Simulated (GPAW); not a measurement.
MgTe (F-43m): how ε∞ follows the gap

The empty bands of MgTe (F-43m) are shifted up rigidly by Δ, and ε∞ is computed for each shift.

The structure is cubic, space group F-43m (No. 216). The conventional cell has a = 6.464 Å, b = 6.464 Å, c = 6.464 Å, α = 90.00°, β = 90.00°, γ = 90.00°. Around Te on site d lie 4 Mg at 2.80 Å. Mg on site a has 4 Te at 2.80 Å as nearest neighbours.

Method: GPAW 26.7.0, PBE, RPA, k-mesh 9×9×9, local fields up to 50 eV, Lorentzian half width 0.15 eV.

Launch of the response step: `OMP_NUM_THREADS=1 python df.py`. The series took 2.3 min in all, its band step included, on 1 thread of Arm Neoverse V2 (shared host).

```tsv
Δ (eV)	ε∞
0.00	4.944
0.40	4.679
0.80	4.452
1.20	?
1.60	4.079
2.00	3.924
```

With one effective transition at E₀ and fixed dipole strength, ε∞ − 1 = A/(E₀ + Δ), so 1/(ε∞ − 1) is linear in Δ.

Working, on the rows shown:

| x = Δ (eV) | y = 1/(ε∞ − 1) |
| --- | --- |
| 0 | 0.25355 |
| 0.4 | 0.271813 |
| 0.8 | 0.289687 |
| 1.6 | 0.324781 |
| 2 | 0.341997 |

Means: x̄ = 0.96, ȳ = 0.29637. Σ(x − x̄)(y − ȳ) = 0.1216, Σ(x − x̄)² = 2.752. Slope = 0.1216 / 2.752 = 0.04417; intercept = ȳ − slope · x̄ = 0.25396. Turned back into ε∞, the line misses the rows shown by at most 0.0064.

Predict the last column of the withheld row from the fit.

At x = 1.2 the line gives y = 0.30697, that is 4.258. The run gave 4.254, so the interpolation is off by 0.0037, 0.4 % of the range in the table.

Refitted with all rows, the slope is 0.0442 and the intercept 0.25399. These give E₀ = intercept/slope = 5.7 eV, far above the least direct gap of 2.43 eV: most of the screening comes from transitions well over the edge. Over the first step ε∞ falls by 13 % per eV. Excitons are left out; PBE gaps are as a rule too small. The values come from a sum over the points of one k-mesh and carry its error, which grows as the direct gap shrinks. Spin-orbit coupling is left out.

[Logs are printed without paths, hosts, clocks, repeated set-up lines and the standing remarks that a program may print on its own settings, such as how far it seeks lower states.]
